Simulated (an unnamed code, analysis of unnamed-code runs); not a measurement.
# Does V_As go to the (001) surface of Li3As?, part 2 of 3

Question: does neutral V_As prefer the (001) surface of Li3As or the inside, and by how much? The same defect is put at one site in each of several layers from the top towards the middle of one slab. Model: a cell of 64 host atoms with 1 As taken out.

unnamed code; plane-wave PAW DFT, PBE and LDA; a slab with vacuum, neutral defects.

So far. Step 2 (The clean slab): On a dense mesh the slab's energy differs by 5 meV an atom, so the sampling is kept; the layers are compared at one sampling, where most of this error should cancel, which was not tested. Step 3 (Does the supercell reconstruct?): Atoms end at most 0.02 Å from the small cell's positions, so the small cell's structure is at least a local minimum.

## (4) The defect, layer by layer

Level of this step: plane-wave PAW DFT, PBE, periodic cell with vacuum; relaxation of a neutral defect in a slab (unnamed code).

Each layer's defect is relaxed from random displacements. Layer 1 is shown in full.

The input, layer1_M1.relax/input.yaml:

```yaml
crystal:
  lattice:
    - [8.682942, 0.0, 0.0]
    - [-4.341472, 7.51965, 0.0]
    - [0.0, 0.0, 27.0]
  atoms:
    - { symbol: Li, position: [-2.525e-05, 0.00043533, 0.28565992] }
    - { symbol: Li, position: [0.0002934, 0.00107404, 0.42740823] }
    - { symbol: Li, position: [0.33405383, 0.16800386, 0.37961129] }
    - { symbol: Li, position: [0.16712466, 0.33400428, 0.24063422] }
    - { symbol: Li, position: [0.16557707, 0.33299918, 0.33257421] }
    - { symbol: Li, position: [0.33330702, 0.16759195, 0.47519548] }
    - { symbol: Li, position: [-0.00026116, 0.00086531, 0.57227411] }
    - { symbol: Li, position: [-0.00052571, -0.00012826, 0.71372681] }
    - { symbol: Li, position: [0.3324202, 0.16577406, 0.66723445] }
    - { symbol: Li, position: [0.16718445, 0.33441489, 0.52458193] }
    - { symbol: Li, position: [0.16634, 0.3342452, 0.62021547] }
    - { symbol: Li, position: [0.33307385, 0.16689146, 0.75931829] }
    - { symbol: As, position: [0.33331541, 0.16700344, 0.28149045] }
    - { symbol: As, position: [0.16691656, 0.33440061, 0.42807007] }
    - { symbol: As, position: [0.33310478, 0.16747796, 0.57170966] }
    - { symbol: Li, position: [-9.137e-05, 0.50047569, 0.28606672] }
    - { symbol: Li, position: [0.00033868, 0.50108294, 0.42761589] }
    - { symbol: Li, position: [0.3338188, 0.66782364, 0.37946565] }
    - { symbol: Li, position: [0.16782437, 0.83400352, 0.24055251] }
    - { symbol: Li, position: [0.16581818, 0.83407616, 0.33260226] }
    - { symbol: Li, position: [0.33379867, 0.66805559, 0.47507749] }
    - { symbol: Li, position: [-0.00019549, 0.50069034, 0.57212894] }
    - { symbol: Li, position: [-0.00044496, 0.49971292, 0.71350141] }
    - { symbol: Li, position: [0.33324555, 0.66756226, 0.66717408] }
    - { symbol: Li, position: [0.16658586, 0.8342765, 0.52461546] }
    - { symbol: Li, position: [0.16666812, 0.83373469, 0.62015359] }
    - { symbol: Li, position: [0.33312478, 0.66601206, 0.75918987] }
    - { symbol: As, position: [0.33320667, 0.66698908, 0.28140605] }
    - { symbol: As, position: [0.16692417, 0.83439216, 0.42811351] }
    - { symbol: As, position: [0.33325173, 0.66737852, 0.57164018] }
    - { symbol: As, position: [0.16607935, 0.83307432, 0.71831453] }
    - { symbol: Li, position: [0.49992054, 0.0002497, 0.28678152] }
    - { symbol: Li, position: [0.50022795, 0.00101957, 0.42758213] }
    - { symbol: Li, position: [0.83321908, 0.16728243, 0.37965704] }
    - { symbol: Li, position: [0.66580005, 0.33326702, 0.24057312] }
    - { symbol: Li, position: [0.66741897, 0.33458337, 0.33258729] }
    - { symbol: Li, position: [0.83351305, 0.16740563, 0.47526078] }
    - { symbol: Li, position: [0.49972053, 0.00084148, 0.57208099] }
    - { symbol: Li, position: [0.49943806, -0.00035616, 0.71385393] }
    - { symbol: Li, position: [0.83291445, 0.16662661, 0.66726924] }
    - { symbol: Li, position: [0.66639435, 0.33452317, 0.52458369] }
    - { symbol: Li, position: [0.6663328, 0.33376795, 0.62024258] }
    - { symbol: Li, position: [0.83317764, 0.16656153, 0.759298] }
    - { symbol: As, position: [0.83319782, 0.16703413, 0.28152973] }
    - { symbol: As, position: [0.66692263, 0.33431218, 0.42807729] }
    - { symbol: As, position: [0.83302423, 0.16739374, 0.57174567] }
    - { symbol: As, position: [0.66618436, 0.33298272, 0.71838456] }
    - { symbol: Li, position: [0.49979255, 0.50029302, 0.28650495] }
    - { symbol: Li, position: [0.50024204, 0.50099773, 0.42769585] }
    - { symbol: Li, position: [0.83343017, 0.6670578, 0.37973678] }
    - { symbol: Li, position: [0.66536533, 0.83310875, 0.24056951] }
    - { symbol: Li, position: [0.66827277, 0.83413909, 0.33258786] }
    - { symbol: Li, position: [0.83354686, 0.66784962, 0.47528323] }
    - { symbol: Li, position: [0.49996943, 0.50075504, 0.57238684] }
    - { symbol: Li, position: [0.49959874, 0.4996226, 0.71329376] }
    - { symbol: Li, position: [0.83360309, 0.66741881, 0.66727486] }
    - { symbol: Li, position: [0.66625202, 0.83378458, 0.52461919] }
    - { symbol: Li, position: [0.66598801, 0.83391355, 0.62020667] }
    - { symbol: Li, position: [0.83218167, 0.66571734, 0.75933294] }
    - { symbol: As, position: [0.83327428, 0.66715967, 0.2815696] }
    - { symbol: As, position: [0.66686336, 0.83425632, 0.42810583] }
    - { symbol: As, position: [0.83325966, 0.66747694, 0.57175999] }
    - { symbol: As, position: [0.66621195, 0.83304898, 0.71831885] }
basis:
  ecutwfc: 420
  xc_grid: 2
hamiltonian:
  xc: pbe
kpoints:
  mp_grid: { grid: [2, 2, 1] }
magnetization:
  spin_polarized: true
  initial_magnetization: 1
  spin_locking: { lock_magnetization: hard }
scf:
  occupations: { method: fermi_dirac, width: 0.01 }
  max_iter: 80
output:
  forces: true
relax:
  f_tol: 0.03
  max_steps: 90
  random_displacement: { amplitude: 0.05, seed: 561 }
```

On the command line:

```bash
$ dft run input.yaml --threads 4 --pin off --max-ram 18841MiB --backend cpu --events-out ev --progress --plain --runs-dir out
```

Numbers of over 12 decimals in the logs are rounded to 6 here.

Log:

```text
[...]
Crystal: 63 atoms, lattice volume = 1762.902 Å³
Basis set: ecut = 420 eV, 34501 PW (Γ), exchange–correlation on 120×120×384 points (8 copies of the dense FFT grid, shifted against one another)
Bands: 248, of which v1, the nominal top of the filled ones, is band 185 counted from 1 (184 counted from 0)
Symmetry: 1 space group operations
k-points: 4
[...]
Starting moments: Σ|m| = 1 μB on 63 of 63 sites
[...]
SCF iter   1: F=—  HF=-82717.645969 eV  |F-HF|=—  |Δ(HF+E_count)|=         —  Δρ=1.05e-2 (↑1.05e-2 ↓1.03e-2)  dr2=4.41e1  dr2_m=2.81e-2  M=1.000 μB ∫|m|=1.001 μB  β_m=0.30  ethr=3.10e-3  ⟨swp⟩=9.9  Hψ=10273  notcnv=0  defer=243
[...]
spin=Collinear: Resta preconditioning applied to the charge; magnetization (m = ρ↑ − ρ↓) channel mixes plain (no charge-response kernel on spin).
SCF iter   2: F=—  HF=-82709.064459 eV  |F-HF|=—  |Δ(HF+E_count)|=    8.58e0  Δρ=7.29e-3 (↑7.29e-3 ↓7.01e-3)  dr2=1.29e1  dr2_m=2.01e-2  M=1.000 μB ∫|m|=1.021 μB  β_m=0.43  ethr=3.10e-3  ⟨swp⟩=2.8  Hψ=2726  notcnv=0  defer=450
[...]
SCF iter  12: F=-82705.090399 eV  HF=-82705.090399 eV  |F-HF|=4.33e-8  |Δ(HF+E_count)|=   4.47e-6  Δρ=2.56e-6 (↑2.56e-6 ↓2.35e-6)  dr2=8.95e-7  dr2_m=5.38e-8  M=1.000 μB ∫|m|=1.108 μB  ethr=9.35e-10  ⟨swp⟩=3.5  Hψ=3846  notcnv=0
SCF 1 converged in 12 iterations: F = -82705.090399 eV  dr2 = 8.95e-7
[...]
relax step   1: F+E_penalty+E_count = -82705.09039936 eV  Δ(F+E_penalty+E_count) = +0.000e0 eV  max|allowed force component| = 5.462e-1 eV/Å  Δτ_max = 0.0000 Å  (12 SCF iters, dr2 threshold 2.25e-5 eV, accepted)
[...]
relax step   2: F+E_penalty+E_count = -82705.54170264 eV  Δ(F+E_penalty+E_count) = -4.513e-1 eV  max|allowed force component| = 1.998e-1 eV/Å  Δτ_max = 0.1947 Å  (7 SCF iters, dr2 threshold 1.86e-5 eV, accepted)
[...]
relax step   4: F+E_penalty+E_count = -82705.65027308 eV  Δ(F+E_penalty+E_count) = -1.159e-2 eV  max|allowed force component| = 4.182e-2 eV/Å  Δτ_max = 0.0924 Å  (9 SCF iters, accepted)
[...]
relax step   6: F+E_penalty+E_count = -82705.65352487 eV  Δ(F+E_penalty+E_count) = -1.518e-3 eV  max|allowed force component| = 6.963e-3 eV/Å  Δτ_max = 0.0471 Å  (6 SCF iters, dr2 threshold 1.44e-6 eV, accepted)
[...]
relax step   7: F+E_penalty+E_count = -82705.65352502 eV  Δ(F+E_penalty+E_count) = -1.471e-7 eV  max|allowed force component| = 6.923e-3 eV/Å  Δτ_max = 0.0000 Å  (4 SCF iters, accepted)
SCF converged after 4 iterations
Magnetization: 1.0000 μB (185.0000 up, 184.0000 down)
Absolute magnetization: 1.1431 μB (∫|ρ↑−ρ↓|, with the PAW one-centre terms)
[...]
Per-site moments (μB) at R_I (Å): [(0.00010378, 1.035214), (0.000408887, 1.033629), (0.000508252, 1.064813), [... 60 left out ...]
Free energy (F): -82705.653525 eV
[...]
Internal energy: -82705.653525 eV  (E = F + TS)
E sigma→0 (E₀):  -82705.653525 eV
Entropy (-TS):   -0.000000 eV (-0.000 meV/atom)
Fermi energy:    2.073138 (↑ 2.139492, ↓ 1.759527) eV
[...]
--- Forces (eV/Å), atoms counted from 1 ---
  atom   1  Li     0.00000712     0.00013441     0.00135661
  atom   2  Li     0.00002000    -0.00039666    -0.00023891
  [... 5 atoms left out ...]
  atom   8  Li     0.00005780     0.00368707     0.00369330
  atom   9  Li     0.00169752    -0.00100178    -0.00287747
  [... 1 atom left out ...]
  atom  11  Li    -0.00004845     0.00014459     0.00394592
  atom  12  Li    -0.00419361     0.00215807    -0.00193943
  [... 10 atoms left out ...]
  atom  23  Li     0.00291026    -0.00190457     0.00331172
  atom  24  Li    -0.00020520     0.00203485    -0.00287015
  [... 2 atoms left out ...]
  atom  27  Li     0.00002956    -0.00467639    -0.00192614
  [... 12 atoms left out ...]
  atom  40  Li    -0.00160322    -0.00098492    -0.00284063
  [... 2 atoms left out ...]
  atom  43  Li     0.00411805     0.00226130    -0.00200409
  [... 11 atoms left out ...]
  atom  55  Li    -0.00315308    -0.00173797     0.00337115
  [... 8 atoms left out ...]
  max |Σ_I F_I| component: 2.08e-6 eV/Å
--- Relaxed structure (7 steps of the walk, 7 accepted, 0 SCFs on fresh bases) ---
  F+E_penalty+E_count = -82705.65352502 eV   max|allowed force component| = 6.923e-3 eV/Å
  atoms:
    - { symbol: Li, position: [-0.000543, 0.000616, 0.285567] }
    - { symbol: Li, position: [-0.000533, 0.000629, 0.427024] }
    [... 5 atoms left out ...]
    - { symbol: Li, position: [0.010403, 0.022505, 0.717956] }
    - { symbol: Li, position: [0.338676, 0.161376, 0.665339] }
    [... 1 atom left out ...]
    - { symbol: Li, position: [0.166113, 0.333913, 0.618576] }
    - { symbol: Li, position: [0.361496, 0.138576, 0.764937] }
    [... 10 atoms left out ...]
    - { symbol: Li, position: [0.010435, 0.489639, 0.717976] }
    - { symbol: Li, position: [0.338691, 0.679025, 0.665341] }
    [... 2 atoms left out ...]
    - { symbol: Li, position: [0.361485, 0.724667, 0.764940] }
    [... 12 atoms left out ...]
    - { symbol: Li, position: [0.821003, 0.161380, 0.665340] }
    [... 2 atoms left out ...]
    - { symbol: Li, position: [0.775392, 0.138564, 0.764940] }
    [... 11 atoms left out ...]
    - { symbol: Li, position: [0.477540, 0.489632, 0.717974] }
    [... 8 atoms left out ...]
```

Wall time 8.7 min (4 threads of Arm Neoverse V1, shared host); peak memory 8.7 GiB.

Relaxation path:

| step | energy less that of the first step (eV) | largest force component (eV/Å) |
| --- | --- | --- |
| 1 | 0.0000 | 0.5462 |
| 2 | -0.4513 | 0.1998 |
| 3 | -0.5483 | 0.0502 |
| 4 | -0.5599 | 0.0418 |
| 5 | -0.5616 | 0.0455 |
| 6 | -0.5631 | 0.0070 |
| 7 | -0.5631 | 0.0069 |

The atoms that moved most (Å, from the sites as typed, ahead of the random displacement, the mean shift of all atoms taken out):

| atom | dx | dy | dz | length |
| --- | --- | --- | --- | --- |
| Li27 | -0.004 | 0.440 | 0.156 | 0.467 |
| Li43 | -0.376 | -0.211 | 0.153 | 0.457 |
| Li12 | 0.374 | -0.214 | 0.152 | 0.457 |
| Li39 | 0.000 | 0.007 | -0.339 | 0.339 |
| Li55 | -0.144 | -0.076 | 0.127 | 0.206 |
| Li8 | 0.001 | 0.170 | 0.115 | 0.205 |
| Li23 | 0.142 | -0.076 | 0.121 | 0.202 |
| Li40 | -0.076 | -0.040 | -0.052 | 0.101 |

Neighbours of the ideal centre at the end:

| atom | distance (Å) |
| --- | --- |
| Li8 | 2.336 |
| Li55 | 2.340 |
| Li23 | 2.349 |
| Li11 | 2.694 |
| Li9 | 2.957 |
| Li40 | 2.965 |
| Li24 | 2.968 |
| Li12 | 3.190 |
| Li43 | 3.198 |
| Li27 | 3.201 |

All relaxations:

| layer | depth (Å) | moment (μB) | outcome | structures computed | largest displacement from the input (Å) | time |
| --- | --- | --- | --- | --- | --- | --- |
| 1 | 1.11 | 1 | converged | 7 | 0.47 | 8.7 min |
| 2 | 5.07 | 1 | converged | 5 | 0.28 | 8.7 min |

The relaxation ends 8.9 meV an atom lower than the displaced start, with a largest force component of 0.0069 eV/Å.

(Continued in part 3 of 3.)

[Logs are printed without paths, hosts, clocks, repeated set-up lines and the standing remarks that a program may print on its own settings, such as how far it seeks lower states.]

[Hosts, paths, dates, database ids (printed as entryN), source tags and the programs' standing remarks are cut or masked in the printed files.]

[Maps of the electrostatic potential energy from the unnamed code leave out the sawtooth potential of an applied field or a dipole correction, so their vacuum need not be flat.]
